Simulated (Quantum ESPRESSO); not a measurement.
# The (001) face of LiPb (slab Li3Pb2): surface electronic structure, part 2 of 7

Aim: the bands that angle-resolved photoemission would see on the (001) face of LiPb (slab Li3Pb2), and the vacuum level. Spin–orbit coupling is left out of the bands unless a step names it.

Quantum ESPRESSO 7.5; DFT, LDA, plane waves, ultrasoft GBRV pseudopotentials, scalar-relativistic.

So far. Step 2 (The crystal that the slab is cut from: self-consistent …): The run ends at a pressure of -2.40 GPa.

**3. Relaxation**

System of this step: Li3Pb2. The cell holds 5 atoms: 3 Li and 2 Pb. Its edges and angles: a = 3.542 Å, b = 3.542 Å, c = 23.084 Å, α = 90.0°, β = 90.0°, γ = 90.0°. It derives from LiPb. How the cell was made: not stoichiometric; both faces alike. Regions: L1, 1 atom (1 Li); L2, 1 atom (1 Pb); L3, 1 atom (1 Li); rest, 2 atoms (1 Pb and 1 Li). Vacuum lies along c.

The cut or typed positions aren't at rest, and spectra shift with geometry, so the relaxation comes first. 1 atoms are held to stand for the bulk.

The input, relax.in:

```
&control
  calculation = 'relax'
  prefix = 'pes'
  outdir = './tmp'
  pseudo_dir = './pp'
  tprnfor = .true.
  nstep = 45
  forc_conv_thr = 0.00117
/
&system
  ibrav = 0
  nat = 5
  ntyp = 2
  ecutwfc = 40.0
  ecutrho = 200.0
  occupations = 'smearing'
  nbnd = 27
  smearing = 'fd'
  degauss = 0.00367
/
&electrons
  conv_thr = 3e-08
  mixing_beta = 0.3
  electron_maxstep = 120
  mixing_mode = 'local-TF'
/
&ions
/
ATOMIC_SPECIES
Li 6.9400 li_lda_v1.4.uspp.F.UPF
Pb 207.2000 pb_lda_v1.uspp.F.UPF
CELL_PARAMETERS angstrom
 3.541842756 0.000000000 0.000000000
 0.000000000 3.541842756 0.000000000
 0.000000000 0.000000000 23.083685513
ATOMIC_POSITIONS crystal
Li 0.500000000 0.500000000 0.653434890
Pb 1.000000000 1.000000000 0.576717445
Li 0.500000000 0.500000000 0.500000000 0 0 0
Pb 1.000000000 1.000000000 0.423282555
Li 0.500000000 0.500000000 0.346565110
K_POINTS automatic
8 8 1 0 0 0
```

Command:

```console
$ OMP_NUM_THREADS=1 mpirun -n 4 pw.x -nk 4 -in relax.in > relax.out
```

Log:

```text
[banner, memory and clock lines left out]
Program PWSCF v.7.5 starts

          URL

     Message from routine setup:
     using ibrav=0 with symmetry is DISCOURAGED, use correct ibrav instead

     G-vector sticks info

     bravais-lattice index     =            0
     lattice parameter (alat)  =       6.6931  a.u.
     unit-cell volume          =    1954.1608 (a.u.)^3
     number of atoms/cell      =            5
     number of atomic types    =            2
     number of electrons       =        37.00
     number of Kohn-Sham states=           27
     kinetic-energy cutoff     =      40.0000  Ry
     charge density cutoff     =     200.0000  Ry
     scf convergence threshold =      3.0E-08
     mixing beta               =       0.3000
     number of iterations used =            8  local-TF  mixing
     energy convergence thresh.=      1.0E-04
     force convergence thresh. =      1.2E-03
     Exchange-correlation= SLA  PZ   NOGX NOGC
                           (   1   1   0   0   0   0   0)
     nstep                     =           45

     celldm(1)=   6.693113  celldm(2)=   0.000000  celldm(3)=   0.000000
     celldm(4)=   0.000000  celldm(5)=   0.000000  celldm(6)=   0.000000

     crystal axes: (cart. coord. in units of alat)
               a(1) = (   1.000000   0.000000   0.000000 )
               a(2) = (   0.000000   1.000000   0.000000 )
               a(3) = (   0.000000   0.000000   6.517422 )

     reciprocal axes: (cart. coord. in units 2 pi/alat)
               b(1) = (  1.000000  0.000000  0.000000 )
               b(2) = (  0.000000  1.000000  0.000000 )
               b(3) = (  0.000000  0.000000  0.153435 )

     PseudoPot. # 1 for Li read from file:
     ./pp/li_lda_v1.4.uspp.F.UPF
     Pseudo is Ultrasoft, Zval =  3.0
     Generated by new atomic code, or converted to UPF format
     Using radial grid of  751 points,  5 beta functions with:
                l(1) =   0
                l(2) =   0
                l(3) =   0
                l(4) =   1
                l(5) =   1
     Q(r) pseudized with 10 coefficients,  rinner =    1.150   1.150   1.150

     PseudoPot. # 2 for Pb read from file:
     ./pp/pb_lda_v1.uspp.F.UPF
     Pseudo is Ultrasoft + core correction, Zval = 14.0
     Generated by new atomic code, or converted to UPF format
     Using radial grid of  899 points,  6 beta functions with:
                l(1) =   0
                l(2) =   0
                l(3) =   1
                l(4) =   1
                l(5) =   2
                l(6) =   2
     Q(r) pseudized with  6 coefficients,  rinner =    1.000   1.000   1.000
                                                       1.000   1.000

     atomic species   valence    mass     pseudopotential
     Li                3.00     6.94000     Li( 1.00)
     Pb               14.00   207.20000     Pb( 1.00)

     16 Sym. Ops., with inversion, found

   Cartesian axes

     site n.     atom                  positions (alat units)
         1        Li     tau(   1) = (   0.5000000   0.5000000   4.2587112  )
         2        Pb     tau(   2) = (   1.0000000   1.0000000   3.7587112  )
         3        Li     tau(   3) = (   0.5000000   0.5000000   3.2587112  )
         4        Pb     tau(   4) = (   1.0000000   1.0000000   2.7587112  )
         5        Li     tau(   5) = (   0.5000000   0.5000000   2.2587112  )

     number of k points=    15  Fermi-Dirac smearing, width (Ry)=  0.0037
                       cart. coord. in units 2pi/alat
        k(    1) = (   0.0000000   0.0000000   0.0000000), wk =   0.0312500
        k(    2) = (   0.0000000   0.1250000   0.0000000), wk =   0.1250000
        k(    3) = (   0.0000000   0.2500000   0.0000000), wk =   0.1250000
        k(    4) = (   0.0000000   0.3750000   0.0000000), wk =   0.1250000
        k(    5) = (   0.0000000  -0.5000000   0.0000000), wk =   0.0625000
        k(    6) = (   0.1250000   0.1250000   0.0000000), wk =   0.1250000
        k(    7) = (   0.1250000   0.2500000   0.0000000), wk =   0.2500000
        k(    8) = (   0.1250000   0.3750000   0.0000000), wk =   0.2500000
        k(    9) = (   0.1250000  -0.5000000   0.0000000), wk =   0.1250000
        k(   10) = (   0.2500000   0.2500000   0.0000000), wk =   0.1250000
        k(   11) = (   0.2500000   0.3750000   0.0000000), wk =   0.2500000
        k(   12) = (   0.2500000  -0.5000000   0.0000000), wk =   0.1250000
        k(   13) = (   0.3750000   0.3750000   0.0000000), wk =   0.1250000
        k(   14) = (   0.3750000  -0.5000000   0.0000000), wk =   0.1250000
        k(   15) = (  -0.5000000  -0.5000000   0.0000000), wk =   0.0312500

     Dense  grid:    93241 G-vectors     FFT dimensions: (  32,  32, 200)

     Smooth grid:    66863 G-vectors     FFT dimensions: (  27,  27, 180)

     Check: negative core charge=   -0.000006

     Initial potential from superposition of free atoms

     starting charge      35.6442, renormalised to      37.0000

     negative rho (up, down):  3.536E-02 0.000E+00
     Starting wfcs are   33 randomized atomic wfcs

     per-process dynamical memory:    76.3 Mb

     Self-consistent Calculation

     iteration #  1     ecut=    40.00 Ry     beta= 0.30
     Davidson diagonalization with overlap
     ethr =  1.00E-02,  avg # of iterations =  7.8

     negative rho (up, down):  5.705E-02 0.000E+00

     total energy              =    -371.31723721 Ry
     estimated scf accuracy    <       4.71222947 Ry

     iteration #  2     ecut=    40.00 Ry     beta= 0.30
     Davidson diagonalization with overlap
     ethr =  1.00E-02,  avg # of iterations =  1.0

     negative rho (up, down):  1.050E-01 0.000E+00

     total energy              =    -370.75958013 Ry
     estimated scf accuracy    <       3.21198555 Ry

     iteration #  3     ecut=    40.00 Ry     beta= 0.30
     Davidson diagonalization with overlap
     ethr =  8.68E-03,  avg # of iterations =  1.2

     negative rho (up, down):  9.592E-02 0.000E+00

     total energy              =    -371.00212805 Ry
     estimated scf accuracy    <       0.03477751 Ry

     iteration #  4     ecut=    40.00 Ry     beta= 0.30
     Davidson diagonalization with overlap
     ethr =  9.40E-05,  avg # of iterations =  8.5

     negative rho (up, down):  7.812E-02 0.000E+00

     total energy              =    -370.99712300 Ry
     estimated scf accuracy    <       0.02133517 Ry

     iteration #  5     ecut=    40.00 Ry     beta= 0.30
     Davidson diagonalization with overlap
     ethr =  5.77E-05,  avg # of iterations =  3.3

     negative rho (up, down):  7.413E-02 0.000E+00

[...]
k = 0.2500-0.5000 0.0000 (  8330 PWs)   bands (ev):

[...]
k = 0.3750-0.5000 0.0000 (  8374 PWs)   bands (ev):

[...]
k =-0.5000-0.5000 0.0000 (  8436 PWs)   bands (ev):

[...]
the Fermi energy is     0.6882 ev

!    total energy              =    -371.00843651 Ry
[...]
smearing contrib. (-TS)   =      -0.00103891 Ry
     internal energy E=F+TS    =    -371.00739761 Ry

     The total energy is F=E-TS. E is the sum of the following terms:
     one-electron contribution =   -1488.35060652 Ry
     hartree contribution      =     751.45564227 Ry
     xc contribution           =    -135.94752633 Ry
     ewald contribution        =     501.83509297 Ry

     convergence has been achieved in  14 iterations

[...]
Forces acting on atoms (cartesian axes, Ry/au):

[...]
atom    3 type  1   force =     0.00000000    0.00000000    0.00000000
     atom    4 type  2   force =     0.00000000    0.00000000    0.01029342
     atom    5 type  1   force =     0.00000000    0.00000000   -0.00321104

     Total force =     0.015249     Total SCF correction =     0.000155
     Energy error            =      1.9E-03 Ry
     Gradient error          =      1.0E-02 Ry/Bohr

     number of scf cycles    =  16
     number of bfgs steps    =  15

     energy             old  =    -371.0065648017 Ry
     energy             new  =    -371.0084365120 Ry

     CASE: energy            _new < energy            _old

     WARNING: info= 15 for Hessian
     new trust radius        =       0.0912997199 bohr
     new conv_thr            =       0.0000000026 Ry

ATOMIC_POSITIONS (crystal)
Li               0.5000000000        0.5000000000        0.6287570074
Pb               1.0000000000        1.0000000000        0.5725399158
Li               0.5000000000        0.5000000000        0.5000000000    0   0   0
Pb               1.0000000000        1.0000000000        0.4274600842
Li               0.5000000000        0.5000000000        0.3712429926

     XML data file
     NEW-OLD atomic charge density approx. for the potential

     Check: negative core charge=   -0.000006

[...]
per-process dynamical memory:    94.8 Mb

     Self-consistent Calculation

[...]
c_bands:  1 eigenvalues not converged
[...]
total energy              =    -371.00846178 Ry
[...]
iteration #  7     ecut=    40.00 Ry     beta= 0.30
     Davidson diagonalization with overlap
     ethr =  5.21E-08,  avg # of iterations =  2.1

[...]
total energy              =    -371.00846834 Ry
     estimated scf accuracy    <       0.00003132 Ry

     iteration #  8     ecut=    40.00 Ry     beta= 0.30
     Davidson diagonalization with overlap
     ethr =  5.21E-08,  avg # of iterations =  2.0

     negative rho (up, down):  3.747E-02 0.000E+00

     total energy              =    -371.00847453 Ry
     estimated scf accuracy    <       0.00000393 Ry

     iteration #  9     ecut=    40.00 Ry     beta= 0.30
     Davidson diagonalization with overlap
     ethr =  1.06E-08,  avg # of iterations =  5.3

     negative rho (up, down):  3.750E-02 0.000E+00

     total energy              =    -371.00847599 Ry
     estimated scf accuracy    <       0.00000521 Ry

     iteration # 10     ecut=    40.00 Ry     beta= 0.30
     Davidson diagonalization with overlap
     ethr =  1.06E-08,  avg # of iterations =  1.6

     negative rho (up, down):  3.754E-02 0.000E+00

     total energy              =    -371.00847607 Ry
     estimated scf accuracy    <       0.00000129 Ry

     iteration # 11     ecut=    40.00 Ry     beta= 0.30
     Davidson diagonalization with overlap
     ethr =  3.48E-09,  avg # of iterations =  2.7

     negative rho (up, down):  3.757E-02 0.000E+00

     total energy              =    -371.00847636 Ry
     estimated scf accuracy    <       0.00000005 Ry

     iteration # 12     ecut=    40.00 Ry     beta= 0.30
     Davidson diagonalization with overlap
     ethr =  1.31E-10,  avg # of iterations = 15.6

     negative rho (up, down):  3.758E-02 0.000E+00

     total energy              =    -371.00847651 Ry
     estimated scf accuracy    <       0.00000015 Ry

     iteration # 13     ecut=    40.00 Ry     beta= 0.30
     Davidson diagonalization with overlap
     ethr =  1.31E-10,  avg # of iterations =  5.1

     negative rho (up, down):  3.759E-02 0.000E+00

     total energy              =    -371.00847655 Ry
     estimated scf accuracy    <       0.00000002 Ry

     iteration # 14     ecut=    40.00 Ry     beta= 0.30
     Davidson diagonalization with overlap
     ethr =  5.43E-11,  avg # of iterations =  2.3

     negative rho (up, down):  3.759E-02 0.000E+00

     End of self-consistent calculation

[...]
k = 0.0000 0.2500 0.0000 (  8361 PWs)   bands (ev):

[...]
k = 0.0000 0.3750 0.0000 (  8358 PWs)   bands (ev):

[...]
k = 0.0000-0.5000 0.0000 (  8318 PWs)   bands (ev):

[...]
k = 0.1250 0.1250 0.0000 (  8351 PWs)   bands (ev):

[...]
k = 0.1250 0.2500 0.0000 (  8352 PWs)   bands (ev):

[...]
k = 0.1250 0.3750 0.0000 (  8335 PWs)   bands (ev):

[...]
5.3388   5.3631   6.4675

          k = 0.1250-0.5000 0.0000 (  8342 PWs)   bands (ev):

[...]
5.2699   5.9065   6.2284

          k = 0.2500 0.2500 0.0000 (  8332 PWs)   bands (ev):

[...]
4.9619   5.7087   6.0256

          k = 0.2500 0.3750 0.0000 (  8337 PWs)   bands (ev):

[...]
5.2233   5.4687   5.9277

          k = 0.2500-0.5000 0.0000 (  8330 PWs)   bands (ev):

[...]
5.2921   5.3652   5.5849

          k = 0.3750 0.3750 0.0000 (  8352 PWs)   bands (ev):

[...]
-15.9474 -15.9470 -15.8152 -15.8089 -15.7842  -7.4117  -6.4226  -1.6954
    -1.3997  -0.6416  -0.5306  -0.0754   2.4445   3.6835   3.8878   4.3666
     4.4004   5.2101   5.8643

          k = 0.3750-0.5000 0.0000 (  8374 PWs)   bands (ev):

   -45.4584 -45.4584 -44.8358 -16.0742 -16.0663 -16.0409 -16.0256 -15.9758
   -15.9590 -15.9462 -15.7935 -15.7848 -15.7603  -7.0442  -6.0499  -2.3580
    -1.4007  -1.3076  -0.2671   0.3744   3.2583   3.3580   3.4138   3.5655
     4.4696   4.9164   5.8163

          k =-0.5000-0.5000 0.0000 (  8436 PWs)   bands (ev):

   -45.4582 -45.4582 -44.8356 -16.0889 -16.0813 -16.0402 -16.0402 -15.9666
   -15.9581 -15.9581 -15.7634 -15.7555 -15.7509  -6.6484  -5.6602  -2.1527
    -2.1527  -1.1037  -1.1037   0.9859   2.9221   3.0469   3.5702   3.5702
     4.1459   5.5046   5.5046

     the Fermi energy is     0.6335 ev

!    total energy              =    -371.00847656 Ry
     estimated scf accuracy    <          1.1E-09 Ry
     smearing contrib. (-TS)   =      -0.00116294 Ry
     internal energy E=F+TS    =    -371.00731361 Ry

     The total energy is F=E-TS. E is the sum of the following terms:
     one-electron contribution =   -1502.62969730 Ry
     hartree contribution      =     758.54100746 Ry
     xc contribution           =    -135.96517727 Ry
     ewald contribution        =     509.04655350 Ry

     convergence has been achieved in  14 iterations

     negative rho (up, down):  3.759E-02 0.000E+00

     Forces acting on atoms (cartesian axes, Ry/au):

     atom    1 type  1   force =     0.00000000    0.00000000    0.00534981
     atom    2 type  2   force =     0.00000000    0.00000000   -0.00943360
     atom    3 type  1   force =     0.00000000    0.00000000    0.00000000
     atom    4 type  2   force =     0.00000000    0.00000000    0.00943360
     atom    5 type  1   force =     0.00000000    0.00000000   -0.00534981

     Total force =     0.015337     Total SCF correction =     0.000232
     Energy er
```

Run time: 4 min. Hardware: 4 MPI ranks of AMD EPYC 9R45, shared host; 16 min of CPU time.

The steps of the relaxation (22 of 24):

```csv
step,energy less that of the first step (eV),largest force (eV/Å)
1,0.0000,0.3887
2,-0.0084,0.3747
3,-0.0171,0.3590
4,-0.0289,0.3354
5,-0.0443,0.3004
6,-0.0629,0.2484
8,-0.0907,0.1831
9,-0.0925,0.1945
10,-0.0950,0.2004
11,-0.0995,0.2113
12,-0.1068,0.2245
13,-0.1183,0.2411
14,-0.1352,0.2774
15,-0.1604,0.3049
16,-0.1858,0.2647
17,-0.1864,0.2425
19,-0.1896,0.2339
20,-0.1927,0.2104
21,-0.1968,0.1759
22,-0.2015,0.1225
23,-0.2053,0.0337
24,-0.2056,0.0078
```

The atoms that moved most (Å):

```csv
atom,dx,dy,dz,length
Li1,0.000,0.000,-0.522,0.522
Li5,0.000,0.000,0.522,0.522
Pb2,0.000,0.000,-0.147,0.147
Pb4,0.000,0.000,0.147,0.147
```

The relaxed structure:

```xyz
5
Lattice="3.5418 0.0000 0.0000 0.0000 3.5418 0.0000 0.0000 0.0000 23.0837" Properties=species:S:1:pos:R:3
Li    1.7709    1.7709   14.5613
Pb    3.5418    3.5418   13.1658
Li    1.7709    1.7709   11.5418
Pb    3.5418    3.5418    9.9179
Li    1.7709    1.7709    8.5224
```

This step gave:

* free energy: -5047.8467 eV
* Fermi energy: 0.7198 eV

Moves this large partly reflect the lattice, which isn't this functional's own: the parent crystal stands at -2.4 GPa.

[end of part 2 of 7]

[Logs are printed without paths, hosts, clocks, repeated set-up lines and the standing remarks that a program may print on its own settings, such as how far it seeks lower states.]

[Hosts, paths, dates, database ids (printed as entryN), source tags and the programs' standing remarks are cut or masked in the printed files.]

[Maps of the electrostatic potential energy from the unnamed code leave out the sawtooth potential of an applied field or a dipole correction, so their vacuum need not be flat; work functions include it.]
